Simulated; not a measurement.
## Magnetic state of Cr3GaN from several starts

Does Cr3GaN prefer parallel or opposed moments?

Calculated with an electronic-structure code; PBE; plane-wave spin-polarised DFT, collinear, default PAW files, self-consistent single point.

## (1) The structure

The structure is cubic, space group Pm-3m (No. 221). The conventional cell has a = 3.829 Å, b = 3.829 Å, c = 3.829 Å, α = 90.00°, β = 90.00°, γ = 90.00°. Nearest to Cr lie 2 N at 1.91 Å. Ga has 12 Cr at 2.71 Å nearest. Nearest to N lie 6 Cr at 1.91 Å. Farther neighbours and most contacts between anions are not listed.

As a file:

```
Cr Ga N
1.0
     3.82920    0.00000    0.00000
     0.00000    3.82920    0.00000
     0.00000    0.00000    3.82920
Cr Ga N
3 1 1
Direct
  0.50000 0.00000 0.50000
  0.00000 0.50000 0.50000
  0.50000 0.50000 0.00000
  0.00000 0.00000 0.00000
  0.50000 0.50000 0.50000
```

## (2) Order 1, typed as ferro +++

The density is converged from the given moments; the state reached depends on that start.

All moments start parallel, the simplest order.

File input.yaml:

```yaml
crystal:
  lattice:
    - [3.829202, 0.0, 0.0]
    - [0.0, 3.829202, 0.0]
    - [0.0, 0.0, 3.829202]
  atoms:
    - { symbol: Cr, position: [0.5, 0.0, 0.5], spin: 2.5 }
    - { symbol: Cr, position: [0.0, 0.5, 0.5], spin: 2.5 }
    - { symbol: Cr, position: [0.5, 0.5, 0.0], spin: 2.5 }
    - { symbol: Ga, position: [0.0, 0.0, 0.0] }
    - { symbol: "N", position: [0.5, 0.5, 0.5] }
magnetization:
  spin_polarized: true
kpoints:
  mp_grid: { grid: [10, 10, 10] }
hamiltonian:
  xc: pbe
scf:
  occupations: { method: fermi_dirac, width: 0.05 }
checkpoint:
  write: ground.run
  compress: false
  write_wavefunctions: false
  write_every: 100000
```

The run is started by

```console
$ dft run input.yaml --threads 4 --pin off --max-ram 8192MiB --backend cpu --events-out ev --progress --plain --runs-dir out
```

Numbers of over 12 decimals in the logs are rounded to 6 here.

Log:

```text
Engine: dft, x86_64-unknown-linux-gnu
Pseudopotentials: kind: paw
Pseudopotential: Cr, paw, valence charge 14, recommended cutoff 420 eV (normal), Cr.paw
Pseudopotential: Ga, paw, valence charge 13, recommended cutoff 420 eV (normal), Ga.paw
Pseudopotential: N, paw, valence charge 5, recommended cutoff 420 eV (normal), N.paw
Functional definition: PBE
  parameter kappa = 0.804
  parameter beta = 0.066725
  exchange = pbe_x(kappa = kappa, mu = beta*pi^2/3)
  correlation = pbe_c(beta = beta)
Crystal: 5 atoms, lattice volume = 56.147 Å³
Basis set: ecut = 420 eV, 1045 PW (Γ)
Bands: 41, of which v1, the nominal top of the filled ones, is band 30 counted from 1 (29 counted from 0)
Symmetry: 48 space group operations
Space group: Pm-3m (ITA 221), of the structure as read, at distance tolerance 3.8e-5 Å
Magnetic group: BNS 221.92 (UNI 1594), of the structure as read, at distance tolerance 3.8e-5 Å
k-points: 56 of 1000
Non-local potential: Cr, projectors of the file, l = 0: 3, l = 1: 2, l = 2: 3, l = 3: 1
Non-local potential: Ga, projectors of the file, l = 0: 2, l = 1: 2, l = 2: 3, l = 3: 1
Non-local potential: N, projectors of the file, l = 0: 2, l = 1: 2, l = 2: 1
PAW form: soft (Blöchl's): semilocal exchange-correlation on the pseudo side does not see the compensation charge
PAW one-centre angular grid: Cr, 590 points (default); XC on 64 Gauss nodes
PAW one-centre angular grid: Ga, 590 points (default); XC on 64 Gauss nodes
PAW one-centre angular grid: N, 110 points (default); XC on 64 Gauss nodes
Initial density: superposition of atomic densities (chi_scale 0.1, normalization cell, long waves kept (reshape's long-wave potential 0.01 eV rms))
Starting moments: Σ|m| = 7.5 μB on 3 of 5 sites
Initial wavefunctions: pseudopotential atomic-orbital guess
Functional: x = pbe(κ = 0.804, μ = 0.219515), c = pbe(β = 0.066725)
SCF iter   1: F=—  HF=-14308.527196 eV  |F-HF|=—  |Δ(HF+E_count)|=         —  Δρ=2.07e-1 (↑2.07e-1 ↓7.79e-2)  dr2=1.57e1  dr2_m=9.04e0  M=1.010 μB ∫|m|=1.216 μB  β_m=0.30  ethr=3.10e-3  ⟨swp⟩=5.4  Hψ=14623  notcnv=0
Mixer restart at iter 1: flushing history
preconditioner: auto → Kerker (q_TF=auto, 2.759 Å⁻¹)  [metal: Δε(μ)=0.014 eV  Ē_g=11.073 eV  σ=0.050 eV  W_gap=0.07  n_scr=18 (ndim 8)  ℏωp=29.7 eV  f_vac=0.000  D(μ)=3.75/eV (n_scr^D=32)]
spin=Collinear: Kerker preconditioning applied to the charge; magnetization (m = ρ↑ − ρ↓) channel mixes plain (no charge-response kernel on spin).
SCF iter   2: F=—  HF=-14303.429201 eV  |F-HF|=—  |Δ(HF+E_count)|=    5.10e0  Δρ=1.20e-1 (↑1.20e-1 ↓6.42e-2)  dr2=3.70e0  dr2_m=4.01e0  M=1.188 μB ∫|m|=1.362 μB  β_m=0.50  ethr=3.10e-3  ⟨swp⟩=2.9  Hψ=9904  notcnv=0  defer=171
SCF iter   3: F=—  HF=-14301.475795 eV  |F-HF|=—  |Δ(HF+E_count)|=    1.95e0  Δρ=3.38e-2 (↑3.38e-2 ↓3.17e-2)  dr2=1.60e-1  dr2_m=4.97e-1  M=0.888 μB ∫|m|=1.020 μB  β_m=0.68  ethr=3.10e-3  ⟨swp⟩=2.1  Hψ=7202  notcnv=0  defer=158
SCF iter   4: F=—  HF=-14301.534029 eV  |F-HF|=—  |Δ(HF+E_count)|=   5.82e-2  Δρ=9.26e-3 (↑3.18e-3 ↓9.26e-3)  dr2=4.16e-2  dr2_m=1.51e-2  M=0.398 μB ∫|m|=0.471 μB  β_m=0.81  ethr=2.66e-4  ⟨swp⟩=2.9  Hψ=8249  notcnv=0  defer=150
SCF iter   5: F=—  HF=-14301.531593 eV  |F-HF|=—  |Δ(HF+E_count)|=   2.44e-3  Δρ=4.06e-3 (↑2.29e-3 ↓4.06e-3)  dr2=6.24e-3  dr2_m=3.75e-3  M=0.246 μB ∫|m|=0.287 μB  β_m=0.82  ethr=6.94e-5  ⟨swp⟩=2.1  Hψ=8239  notcnv=0  defer=137
SCF iter   6: F=—  HF=-14301.524754 eV  |F-HF|=—  |Δ(HF+E_count)|=   6.84e-3  Δρ=2.83e-3 (↑2.83e-3 ↓1.19e-3)  dr2=3.79e-3  dr2_m=7.70e-4  M=0.128 μB ∫|m|=0.146 μB  β_m=0.81  ethr=1.04e-5  ⟨swp⟩=2.3  Hψ=8305  notcnv=0  defer=137
SCF iter   7: F=—  HF=-14301.526066 eV  |F-HF|=—  |Δ(HF+E_count)|=   1.31e-3  Δρ=1.88e-3 (↑1.88e-3 ↓7.49e-4)  dr2=1.03e-3  dr2_m=7.36e-4  M=0.111 μB ∫|m|=0.126 μB  β_m=0.90  ethr=6.32e-6  ⟨swp⟩=2.0  Hψ=7591  notcnv=0  defer=137
SCF iter   8: F=—  HF=-14301.526347 eV  |F-HF|=—  |Δ(HF+E_count)|=   2.80e-4  Δρ=9.04e-4 (↑9.04e-4 ↓7.32e-4)  dr2=1.77e-5  dr2_m=3.43e-4  M=0.074 μB ∫|m|=0.084 μB  β_m=0.95  ethr=1.72e-6  ⟨swp⟩=2.0  Hψ=6442  notcnv=0  defer=137
SCF iter   9: F=—  HF=-14301.526367 eV  |F-HF|=—  |Δ(HF+E_count)|=   2.10e-5  Δρ=2.94e-4 (↑2.44e-4 ↓2.94e-4)  dr2=8.04e-6  dr2_m=3.59e-5  M=0.027 μB ∫|m|=0.030 μB  β_m=0.98  ethr=2.95e-8  ⟨swp⟩=2.5  Hψ=8275  notcnv=0  defer=137
[...]
SCF 1 converged in 14 iterations: F = -14301.526370 eV  dr2 = 6.31e-11
  greatest PAW one-centre occupation: 1.000 electrons in one spin orbital (limit 2), on the Cr atom at site 1 (counted from 0), in its partial waves of l = 0
Symmetry: 16 space group operations
k-points: 126 of 1000
Initial density: read from a saved state, or passed on in memory by an earlier SCF of this step, an earlier step, the calling program or the single point that the run made first
Starting moments: Σ|m| = 7.5 μB on 3 of 5 sites; this step starts from the density that it was given
Initial wavefunctions: those read from a saved state, or passed on in memory by an earlier step or the calling program
[...]
SCF iter   1: F=—  HF=-14301.526370 eV  |F-HF|=—  |Δ(HF+E_count)|=         —  Δρ=2.27e-7 (↑2.27e-7 ↓1.82e-7)  dr2=6.33e-11  dr2_m=1.92e-12  M=-0.000 μB ∫|m|=0.000 μB  ethr=1.00e-12  ⟨swp⟩=1.0  Hψ=45272  notcnv=0
preconditioner: auto → Kerker (q_TF=auto, 2.759 Å⁻¹)  [metal: Δε(μ)=0.008 eV  Ē_g=9.950 eV  σ=0.050 eV  W_gap=0.04  n_scr=18 (ndim 8)  ℏωp=29.7 eV  f_vac=0.000  D(μ)=5.76/eV (n_scr^D=80)]
spin=Collinear: Kerker preconditioning applied to the charge; magnetization (m = ρ↑ − ρ↓) channel mixes plain (no charge-response kernel on spin).
SCF iter   2: F=—  HF=-14301.552892 eV  |F-HF|=—  |Δ(HF+E_count)|=   2.65e-2  Δρ=2.73e-3 (↑2.73e-3 ↓1.25e-3)  dr2=4.19e-3  dr2_m=1.55e-3  M=0.177 μB ∫|m|=2.131 μB  ethr=1.67e-6  ⟨swp⟩=1.0  Hψ=42825  notcnv=0
SCF iter   3: F=—  HF=-14301.558775 eV  |F-HF|=—  |Δ(HF+E_count)|=   5.88e-3  Δρ=2.49e-4 (↑1.65e-4 ↓2.49e-4)  dr2=8.39e-5  dr2_m=8.29e-6  M=0.401 μB ∫|m|=2.988 μB  ethr=1.67e-6  ⟨swp⟩=1.0  Hψ=31264  notcnv=0
SCF iter   4: F=—  HF=-14301.558785 eV  |F-HF|=—  |Δ(HF+E_count)|=   9.29e-6  Δρ=2.59e-5 (↑2.59e-5 ↓1.37e-5)  dr2=7.07e-7  dr2_m=4.90e-8  M=0.396 μB ∫|m|=2.965 μB  ethr=1.88e-7  ⟨swp⟩=1.0  Hψ=21696  notcnv=0
SCF iter   5: F=—  HF=-14301.558785 eV  |F-HF|=—  |Δ(HF+E_count)|=   2.24e-8  Δρ=5.87e-6 (↑3.67e-6 ↓5.87e-6)  dr2=4.08e-8  dr2_m=1.34e-9  M=0.395 μB ∫|m|=2.964 μB  ethr=1.67e-10  ⟨swp⟩=1.1  Hψ=27379  notcnv=0
SCF iter   6: F=-14301.558785 eV  HF=-14301.558785 eV  |F-HF|=3.63e-9  |Δ(HF+E_count)|=   2.37e-9  Δρ=1.88e-6 (↑6.69e-7 ↓1.88e-6)  dr2=3.96e-9  dr2_m=4.19e-10  M=0.395 μB ∫|m|=2.963 μB  ethr=8.80e-11  ⟨swp⟩=1.0  Hψ=23688  notcnv=0
SCF iter   7: F=-14301.558785 eV  HF=-14301.558785 eV  |F-HF|=3.64e-9  |Δ(HF+E_count)|=  5.46e-12  Δρ=1.88e-6 (↑6.68e-7 ↓1.88e-6)  dr2=3.97e-9  dr2_m=4.17e-10  M=0.395 μB ∫|m|=2.963 μB  ethr=6.60e-12  ⟨swp⟩=1.0  Hψ=29596  notcnv=0
SCF 2 converged in 7 iterations: F = -14301.558785 eV  dr2 = 3.97e-9
  greatest PAW one-centre occupation: 1.000 electrons in one spin orbital (limit 2), on the Cr atom at site 2 (counted from 0), in its partial waves of l = 0
iter 1 solved again at ethr=6.60e-12 eV; its pass at ethr=3.10e-3 eV (dr2=3.96e-9 eV) is discarded
SCF iter   1: F=—  HF=-14301.558785 eV  |F-HF|=—  |Δ(HF+E_count)|=         —  Δρ=1.88e-6 (↑6.68e-7 ↓1.88e-6)  dr2=3.96e-9  dr2_m=4.18e-10  M=0.395 μB ∫|m|=2.963 μB  β_m=0.30  ethr=6.60e-12  ⟨swp⟩=1.0  Hψ=33359  notcnv=0
preconditioner: auto → Kerker (q_TF=auto, 2.759 Å⁻¹)  [metal: Δε(μ)=0.001 eV  Ē_g=10.037 eV  σ=0.050 eV  W_gap=0.00  n_scr=18 (ndim 8)  ℏωp=29.7 eV  f_vac=0.000  D(μ)=4.73/eV (n_scr^D=56)]
spin=Collinear: Kerker preconditioning applied to the charge; magnetization (m = ρ↑ − ρ↓) channel mixes plain (no charge-response kernel on spin).
SCF iter   2: F=-14301.558785 eV  HF=-14301.558785 eV  |F-HF|=8.07e-9  |Δ(HF+E_count)|=  2.67e-10  Δρ=2.62e-6 (↑2.62e-6 ↓1.16e-6)  dr2=8.51e-9  dr2_m=5.25e-10  M=0.395 μB ∫|m|=2.963 μB  ethr=6.60e-12  ⟨swp⟩=3.0  Hψ=21321  notcnv=0
SCF 3 converged in 2 iterations: F = -14301.558785 eV  dr2 = 8.51e-9
WARN: the starting moments were not kept: 1 of 3 ended reversed and 2 kept their direction, counting a site from 0.1 of the cell's largest site moment. The largest reversed, site 1 (counted from 0, in the order of the report's site_moments_mub), started with +2.5 μB and closes at -9.6e-1 μB in its sphere. The net magnetisation is 3.9e-1 μB in size, at most 0.1 of the 7.5 μB that the starting moments add up to as vect [...]
SCF converged after 2 iterations
Stability not told: the lowest value that the SCF's own minimisation read on its close, 1.1e-1 (residual 5.5e-6), is positive but too near zero to vouch for directions that it does not look along: no lower mode is shown, and none is ruled out
Magnetization: 0.3949 μB (30.1975 up, 29.8025 down)
Absolute magnetization: 2.9652 μB (∫|ρ↑−ρ↓|, with the PAW one-centre terms)
Spin contamination: 0.7607 ħ² per cell (⟨S²⟩ above its minimum at these occupations)
Per-site moments (μB) at R_I (Å): [(0.644092, 0.7897729125), (-0.961961, 0.7897729125), (0.644092, 0.7897729125), (-0.00564534, 1.116908), (-0.00901993, 0.7897729125)]
Free energy (F): -14301.558785 eV
Harris-Foulkes:  -14301.558785 eV  (|F-HF|=8.07e-9)
Internal energy: -14301.520046 eV  (E = F + TS)
E sigma→0 (E₀):  -14301.539415 eV
Entropy (-TS):   -0.038739 eV (-7.748 meV/atom)
Fermi energy:    16.919425 eV
--- Per-component energies (eV) ---
  E_band       = -454.092687
  E_kinetic    = 1283.194911
  E_local      = -5601.916751  (includes V_loc(G=0)·N_el)
  E_nonlocal   = 708.777650
  E_hartree    = 2489.290038
  E_xc         = -550.184693
  E_vxc        = -671.801706  (∫ρ·V_xc dr)
  E_paw        = -5702.993220  (= ΣΔE_a)
  E_vpaw       = -1150.928552  (= ΣTr[D̂ρ^β])
  E_aug_tail   = 0.001282  (compensation charges beyond the density's cutoff)
  E_ewald      = -6927.689262
  E_smearing   = -0.038739  (= −TS)
  E_closure    = -0.000000  (closes the sum)
  Σ components = -14301.558785   (vs F -14301.558785, Δ=0.00e0)
--- Band table (eV; the first three rows and the last of 252) ---
  k-point 0 ↑: bands = [... 26 lower, 14.3879, 16.7346, 16.7346, 17.1384, 17.5361, 17.5574, 18.5217, 18.5503, ... 7 higher]
  k-point 1 ↑: bands = [... 26 lower, 14.3526, 16.6677, 16.6929, 17.0209, 17.3691, 17.5257, 18.4522, 18.4992, ... 7 higher]
  k-point 2 ↑: bands = [... 26 lower, 14.4397, 16.5793, 16.6164, 16.6736, 17.1433, 17.4849, 18.3466, 18.3527, ... 7 higher]
  k-point 125 ↓: bands = [... 26 lower, 15.6881, 15.7707, 15.7707, 16.2137, 16.2137, 17.1855, 17.9542, 18.6214, ... 7 higher]
```

The job ended after 76 s (4 threads of Intel Xeon Platinum 8259CL at 2.50GHz (Skylake/Cascade Lake), shared host; peak memory 1.9 GiB).

Site moment by atom:

| atom | site moment (μB) |
| --- | --- |
| Cr1 | 0.644 |
| Cr2 | -0.962 |
| Cr3 | 0.644 |
| Ga4 | -0.006 |
| N5 | -0.009 |

The run ends ferrimagnetic, with moments up to 0.962 μB; some typed moments turned over.

## (3) Order 2, typed as ferri ++−

Opposed moments come next; the k mesh has the same density, so that energies compare.

Changes to input.yaml since step 2:

```diff
@@ -8,3 +8,3 @@
     - { symbol: Cr, position: [0.0, 0.5, 0.5], spin: 2.5 }
-    - { symbol: Cr, position: [0.5, 0.5, 0.0], spin: 2.5 }
+    - { symbol: Cr, position: [0.5, 0.5, 0.0], spin: -2.5 }
     - { symbol: Ga, position: [0.0, 0.0, 0.0] }
```

Log:

```text
[...]
Crystal: 5 atoms, lattice volume = 56.147 Å³
Basis set: ecut = 420 eV, 1045 PW (Γ)
Bands: 41, of which v1, the nominal top of the filled ones, is band 30 counted from 1 (29 counted from 0)
Symmetry: 16 space group operations
[...]
k-points: 126 of 1000
[...]
Starting moments: Σ|m| = 7.5 μB on 3 of 5 sites
[...]
SCF iter   1: F=—  HF=-14308.313818 eV  |F-HF|=—  |Δ(HF+E_count)|=         —  Δρ=1.59e-1 (↑1.59e-1 ↓1.14e-1)  dr2=1.57e1  dr2_m=6.35e0  M=0.365 μB ∫|m|=2.072 μB  β_m=0.30  ethr=3.10e-3  ⟨swp⟩=5.0  Hψ=32910  notcnv=0  defer=8
[...]
SCF iter  16: F=-14301.558785 eV  HF=-14301.558785 eV  |F-HF|=5.19e-9  |Δ(HF+E_count)|=  8.39e-10  Δρ=1.58e-6 (↑1.15e-6 ↓1.58e-6)  dr2=5.43e-9  dr2_m=3.06e-11  M=0.395 μB ∫|m|=2.963 μB  ethr=2.07e-11  ⟨swp⟩=1.0  Hψ=25938  notcnv=0
SCF 1 converged in 16 iterations: F = -14301.558785 eV  dr2 = 5.43e-9
[...]
SCF converged after 16 iterations
Magnetization: 0.3948 μB (30.1974 up, 29.8026 down)
Absolute magnetization: 2.9647 μB (∫|ρ↑−ρ↓|, with the PAW one-centre terms)
[...]
Per-site moments (μB) at R_I (Å): [(0.643972, 0.7897729125), (0.643972, 0.7897729125), (-0.961860, 0.7897729125), (-0.00564246, 1.116908), (-0.00901479, 0.7897729125)]
Free energy (F): -14301.558785 eV
[...]
Internal energy: -14301.520046 eV  (E = F + TS)
E sigma→0 (E₀):  -14301.539415 eV
Entropy (-TS):   -0.038739 eV (-7.748 meV/atom)
Fermi energy:    16.919411 eV
[...]
```

Elapsed: 22 s, on 4 threads; peak memory 0.79 GiB; 70 s of CPU time.

Site moment by atom:

| atom | site moment (μB) |
| --- | --- |
| Cr1 | 0.644 |
| Cr2 | 0.644 |
| Cr3 | -0.962 |
| Ga4 | -0.006 |
| N5 | -0.009 |

The run ends ferrimagnetic, with moments up to 0.962 μB.

## (4) Run 3 (antiferro q=(0,1/2,1/2) +−+−+−)

Wavevectors q are in fractions of the reciprocal vectors of the first cell as typed.

The cell is doubled to 10 atoms to hold this order.

input.yaml, the sections that differ from step 3:

```yaml
crystal:
  lattice:
    - [3.829202, 0.0, 0.0]
    - [0.0, 7.658404, 0.0]
    - [0.0, 3.829202, 3.829202]
  atoms:
    - { symbol: Cr, position: [0.5, 0.75, 0.5], spin: 2.5 }
    - { symbol: Cr, position: [0.5, 0.25, 0.5], spin: -2.5 }
    - { symbol: Cr, position: [0.0, 0.0, 0.5], spin: 2.5 }
    - { symbol: Cr, position: [0.0, 0.5, 0.5], spin: -2.5 }
    - { symbol: Cr, position: [0.5, 0.25, 0.0], spin: 2.5 }
    - { symbol: Cr, position: [0.5, 0.75, 0.0], spin: -2.5 }
    - { symbol: Ga, position: [0.0, 0.0, 0.0] }
    - { symbol: Ga, position: [0.0, 0.5, 0.0] }
    - { symbol: "N", position: [0.5, 0.0, 0.5] }
    - { symbol: "N", position: [0.5, 0.5, 0.5] }
kpoints:
  mp_grid: { grid: [10, 5, 10] }
# magnetization, hamiltonian, scf, checkpoint: as in step 3
```

Log:

```text
Engine: dft, x86_64-unknown-linux-gnu
Pseudopotentials: kind: paw
Pseudopotential: Cr, paw, valence charge 14, recommended cutoff 420 eV (normal), Cr.paw
Pseudopotential: Ga, paw, valence charge 13, recommended cutoff 420 eV (normal), Ga.paw
Pseudopotential: N, paw, valence charge 5, recommended cutoff 420 eV (normal), N.paw
Functional definition: PBE
  parameter kappa = 0.804
  parameter beta = 0.066725
  exchange = pbe_x(kappa = kappa, mu = beta*pi^2/3)
  correlation = pbe_c(beta = beta)
Crystal: 10 atoms, lattice volume = 112.294 Å³
[...]
SCF 2 converged in 4 iterations: F = -28603.053274 eV  dr2 = 7.16e-9
the translation (0, 0.5, 0) carries every atom to within crystal.symmetry.tolerance of an atom of its element with the starting moment reversed, but both spin channels are solved: the run starts from a saved state that isn't shown to keep it, or this solve from the single point that its walk made first
[...]
spin=Collinear: Kerker preconditioning applied to the charge; magnetization (m = ρ↑ − ρ↓) channel mixes plain (no charge-response kernel on spin).
[...]
```

It took 5 min on 4 threads; peak memory 5.6 GiB.

The run was cut off at its time limit.

[end of part 1 of 2]

[Logs and program files are shortened in this print: banners, set-up blocks, solver, clock and traceback lines can be left out without a mark of their own.]

[Logs are printed without paths, hosts, clocks, repeated set-up lines and the standing remarks that a program may print on its own settings, such as how far it seeks lower states.]

[Hosts, paths, dates, database ids (printed as entryN), source tags and the programs' standing remarks are cut or masked in the printed files.]

[Where a cell is said to come from a database of computed structures, the database is the Materials Project.]
